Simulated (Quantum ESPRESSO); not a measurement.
# CaF2 (Fluorite): phonons by level of theory, part 5 of 5

How much do the vibrations of CaF2 (Fluorite) move from one level of theory to another?

Quantum ESPRESSO 7.5; DFT LDA, scalar-relativistic, plane waves, PseudoDojo norm-conserving pseudopotentials.

So far, mean static dielectric tensor (ions relaxed, fixed cell): step 6 (zone-centre analysis) 7.25; step 11 (PBE PseudoDojo norm-conserving, cell volume +10.7 %) 8.69; step 18 (PBEsol PseudoDojo norm-conserving, cell volume +5.4 %) 8.05.

**20. A frozen mode, PBEsol, PseudoDojo NC**

Level of this step: DFT PBEsol, scalar-relativistic, plane waves, PseudoDojo norm-conserving pseudopotentials (Quantum ESPRESSO).

The atoms are moved along one mode, by 0.015 Å at most in any Cartesian component, and the restoring forces give its frequency without the response code: a check of the response kernel of this functional.

The input, frozen.in:

```
 &control
    calculation='scf',
    prefix='x',
    outdir='./tmp',
    pseudo_dir='./pseudo',
    tprnfor=.true.,
 /
 &system
    ibrav=0,
    nat=3,
    ntyp=2,
    ecutwfc=84.0,
    occupations='fixed',
    nbnd=14,
 /
 &electrons
    conv_thr=1.0d-11,
    mixing_beta=0.7,
    electron_maxstep=100,
 /
ATOMIC_SPECIES
 Ca     40.0780  Ca.upf
 F      18.9984  F.upf
CELL_PARAMETERS angstrom
     0.000000000    2.707159159    2.707159159
     2.707159159    0.000000000    2.707159159
     2.707159159    2.707159159    0.000000000
ATOMIC_POSITIONS crystal
 Ca     0.002516386  -0.002516386   0.002736447
 F      0.247345596   0.252654404   0.247113541
 F      0.747345596   0.752654404   0.747113541
K_POINTS automatic
 6 6 6 0 0 0
```

Run with:

```sh
$ OMP_NUM_THREADS=1 mpirun -n 4 pw.x -nk 4 -in frozen.in > frozen.out
```

The program printed:

```text
[banners, grids, parts of the stress and lines that vanish by symmetry left out]
[banner, memory and clock lines left out]
Program PWSCF v.7.5

[...]
kinetic-energy cutoff     =      84.0000  Ry
     charge density cutoff     =     336.0000  Ry
     scf convergence threshold =      1.0E-11
[...]
Exchange-correlation= PBESOL
                           (   1   4  10   8   0   0   0)
[...]
2 Sym. Ops. (no inversion) found
[...]
number of k points=    68
[...]
c_bands:  1 eigenvalues not converged
[...]
End of self-consistent calculation
[...]
highest occupied, lowest unoccupied level (ev):     3.5441   10.8387
!    total energy              =    -176.05287624 Ry
[...]
convergence has been achieved in  12 iterations
[...]
atom    1 type  1   force =    -0.00021476   -0.00510366   -0.00000000
     atom    2 type  2   force =     0.00010738    0.00255183    0.00001422
     atom    3 type  2   force =     0.00010738    0.00255183   -0.00001422
     Total force =     0.006256     Total SCF correction =     0.000000

     XML data file, charge density, pseudopotentials, collected wavefunctions
```

Elapsed: 23 s, on 4 MPI ranks of Arm Neoverse V1, shared host; 92 s of CPU time.

Read from the output:

| Item | Value |
| --- | --- |
| gap on the k-mesh | 7.295 eV |
| frequency from the forces | 250.2 cm⁻¹ |
| frequency from linear response | 250.2 cm⁻¹ |

The forces give 250.2 cm⁻¹ against 250.2 cm⁻¹ from linear response after the sum rule and 249.8 cm⁻¹ before it.

**21. The LO-TO splitting (0 0 1)**

The input, dynmat.in:

```
 &input
    fildyn='g.dyn',
    asr='simple',
    fileig='dynmat.eig',
    q(1)=0.0,
    q(2)=0.0,
    q(3)=1.0,
 /
```

Run with:

```sh
$ dynmat.x -in dynmat.in > dynmat.out
```

The program printed:

```text
[banners, grids, parts of the stress and lines that vanish by symmetry left out]
[banner, memory and clock lines left out]
Program DYNMAT v.7.5

     Reading Dynamical Matrix from file g.dyn
     ...Force constants read
     ...epsilon and Z* read

     Polarizability (A^3 units)
     multiply by 0.694958 for Clausius-Mossotti correction
         4.157999   -0.000000   -0.000000
        -0.000000    4.157999   -0.000000
        -0.000000   -0.000000    4.157999

     IR activities are in (D/A)^2/amu units

# mode   [cm-1]    [THz]      IR
    1     -0.00   -0.0000    0.0000
    2      0.00    0.0000    0.0000
[...]
8    319.75    9.5859    0.0000
    9    466.28   13.9786    6.6736

[end of the log left out, with the tail of the file of modes that dynmat.x writes under the same name]
```

Run time: 0.44 s. Hardware: 1 thread.

Read from the output:

| Quantity | Value |
| --- | --- |
| highest mode moved by the LO-TO term | 466.3 cm⁻¹ |

Zone-centre frequencies as printed; negative means imaginary. Modes:

```
mode  frequency (cm⁻¹)
   1                 0
   2                 0
   3                 0
   4             250.2
   5             250.2
   6             319.8
   7             319.8
   8             319.8
   9             466.3
```

The field moves one mode, from 250 to 466 cm⁻¹; the others stay.

**22. All levels side by side**

Simple sum rule. Levels:

```
functional                  potentials  ecutwfc (Ry)  k mesh  volume (Å³/atom)  pressure (GPa)  gap (eV)  optical mode 1 (cm⁻¹)  optical mode 2 (cm⁻¹)  optical mode 3 (cm⁻¹)  optical mode 4 (cm⁻¹)  optical mode 5 (cm⁻¹)  optical mode 6 (cm⁻¹)  mean ε∞  CPU time (s)
       LDA  PseudoDojo norm-conserving            84   6x6x6             12.55           -0.01     7.427                  278.8                  278.8                  278.8                  339.6                  339.6                  339.6    2.364         585.1
       PBE  PseudoDojo norm-conserving            84   6x6x6             13.89               0     7.195                  229.3                  229.3                  229.3                  306.5                  306.5                  306.5    2.257           618
    PBEsol  PseudoDojo norm-conserving            84   6x6x6             13.23               0     7.297                  250.2                  250.2                  250.2                  319.8                  319.8                  319.8    2.317         609.7
```

**23. Results**

| Quantity | Value |
| --- | --- |
| space group after relaxation | Fm-3m |
| volume per atom | 12.6 Å³ |
| gap on the k-mesh | 7.43 eV |
| highest optical zone-centre mode (no LO-TO term) | 339.6 cm⁻¹ |
| lowest optical zone-centre mode | 278.8 cm⁻¹ |
| highest mode moved by the LO-TO term | 488.4 cm⁻¹ |
| mean high-frequency dielectric constant | 2.36 |
| largest Born charge in size (third of the trace) | 2.38 e |
| mean static dielectric constant | 7.25 |
| imaginary optical modes at the zone centre, first level (no q mesh in this session) | none |
| highest listed optical mode, LDA with PseudoDojo NC | 339.6 cm⁻¹ |
| highest listed optical mode, PBE with PseudoDojo NC | 306.5 cm⁻¹ |
| highest listed optical mode, PBEsol with PseudoDojo NC | 319.8 cm⁻¹ |

What this shows: Counted from their means, the levels span 10.2 % in volume and 10.3 % in the highest listed mode. Levels with a larger cell give a softer mode. At the LDA level the optical modes of CaF2 (Fluorite) at the zone centre (no LO-TO term) run from 279 to 340 cm⁻¹. Along the directions run, the highest mode that the macroscopic field moves lies at 488 cm⁻¹. Lattice motion raises the mean dielectric constant from 2.364 to 7.253. The Born charge of Ca is 2.382 e against a formal charge of +2, somewhat above it. Of the 6 optical modes, 3 are infrared active alone and 3 are Raman active alone; inversion symmetry keeps the two sets apart. These are harmonic frequencies at zero temperature: anharmonic shifts and linewidths and thermal expansion are left out.

Calculation against experiment:

```
                                       quantity  measured  LDA PseudoDojo norm-conserving, Quantum ESPRESSO  PBE PseudoDojo norm-conserving, Quantum ESPRESSO  PBEsol PseudoDojo norm-conserving, Quantum ESPRESSO
static dielectric constant (mean of the tensor)     6.505                                    7.25 (+11.5 %)                                    8.69 (+33.6 %)                                       8.05 (+23.7 %)
```

Measured values from arxiv:1209.0110 (2012).

Verdict: The static dielectric constant is off by +11.5 % at LDA PseudoDojo norm-conserving, Quantum ESPRESSO: fair agreement. The grades are ours: good and fair within 10 and 25 % for the static dielectric constant. Zero-point motion and thermal expansion (measured at up to 81 K) are not in the computed static dielectric constant.

[Host names and launcher messages were left out of these logs when they were recorded.]

[Logs are printed without paths, hosts, clocks, repeated set-up lines and the standing remarks that a program may print on its own settings, such as how far it seeks lower states.]

[Hosts, paths, dates, database ids (printed as entryN), source tags and the programs' standing remarks are cut or masked in the printed files.]
